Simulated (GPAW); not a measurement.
Consider MgSe (Fm-3m).

```xyz
2
Lattice="0.0000 2.7255 2.7255 2.7255 0.0000 2.7255 2.7255 2.7255 0.0000" Properties=species:S:1:pos:R:3 pbc="T T T"
Se    2.7255    2.7255    2.7255
Mg    0.0000    0.0000    0.0000
```

Absorber: atom 2, with 6 Se at 2.73 Å (octahedral, site symmetry m-3m). Method: GPAW, PBE, full core hole (charged cell), 12-atom cell with 6.7 Å between holes, 4×4×4 k points, dipole transitions, Gaussian full width 0.9 eV up to 4 eV, rising linearly to 3.5 eV at 25 eV.

The database entry behind the starting cell differs from later determinations by our own check (0.1 to 0.3 % short, probably kX units), so it need not match the best structure at ambient conditions.

Where do the maxima of the Mg K edge fall?

Main maxima up to 24 eV above the zero (height): 3.4 eV (2.63), 9.5 eV (1.30), 15.3 eV (0.77) and 23.8 eV (0.94). A K edge sees empty p states on the absorber. The total-energy difference plus the lowest empty eigenvalue puts the zero at 1315.29 eV. One term is added: -12.99 eV, since the hole is spin-paired here and a spin-polarised one costs that much less in the free atom (computed apart). The photon energy is then 1302.30 eV. The tabulated edge of the element is 1303 eV. The functional and the charged cell's background leave an error of a few eV in such absolute values.

The Mg K spectrum (energy from the lowest empty level; intensity scaled to a mean of 1 over the first 20 eV):

| E (eV) | intensity |
| --- | --- |
| -2.0 | 0.00 |
| -1.0 | 0.00 |
| 0.0 | 0.01 |
| 1.0 | 0.07 |
| 2.0 | 0.81 |
| 3.0 | 2.40 |
| 4.0 | 2.34 |
| 5.0 | 2.20 |
| 6.0 | 1.30 |
| 7.0 | 0.87 |
| 8.0 | 0.90 |
| 9.0 | 1.21 |
| 10.0 | 1.21 |
| 11.0 | 0.82 |
| 12.0 | 0.69 |
| 13.0 | 0.66 |
| 14.0 | 0.71 |
| 15.0 | 0.77 |
| 16.0 | 0.75 |
| 17.0 | 0.69 |
| 18.0 | 0.65 |
| 19.0 | 0.61 |
| 20.0 | 0.60 |
| 21.0 | 0.66 |
| 22.0 | 0.79 |
| 23.0 | 0.90 |
| 24.0 | 0.93 |
| 25.0 | 0.88 |
| 26.0 | 0.80 |
| 27.0 | 0.73 |
| 28.0 | 0.66 |
| 29.0 | 0.58 |
| 30.0 | 0.52 |

The mesh is coarse (0.28 Å⁻¹ between points), so small maxima may be mesh ripples. Lifetime broadening is put in by hand, and intensities beyond about 20 eV depend on it and on the partial waves. The structure is a published determination, not relaxed.

Wall times of the underlying runs (GPAW, PBE, MgSe, cutoff 430 eV), all on 4 MPI ranks of Arm Neoverse V2, shared host:

| run | atoms | k-mesh | spectrum's k-mesh | empty bands | core hole | wall time |
| --- | --- | --- | --- | --- | --- | --- |
| SCF | 2 | 8×8×8 | – | – | – | 3.3 s |
| core-level spectrum | 12 | 3×3×3 | 4×4×4 | 147 | FCH | 2.4 min |

[Banner, clock and machine lines of the logs are left out without a mark of their own.]

[Logs are printed without paths, hosts, clocks, repeated set-up lines and the standing remarks that a program may print on its own settings, such as how far it seeks lower states.]

[Hosts, paths, dates, database ids (printed as entryN), source tags and the programs' standing remarks are cut or masked in the printed files.]

[Lists of maxima count a maximum above −3 eV only where it reaches 4 % of the highest in the window and stands out from its surroundings by 2 % of it (1.5 % where it reaches 55 %); shoulders and weaker maxima are passed over, and of the rest the first, up to two pre-edge ones and the few strongest are named.]
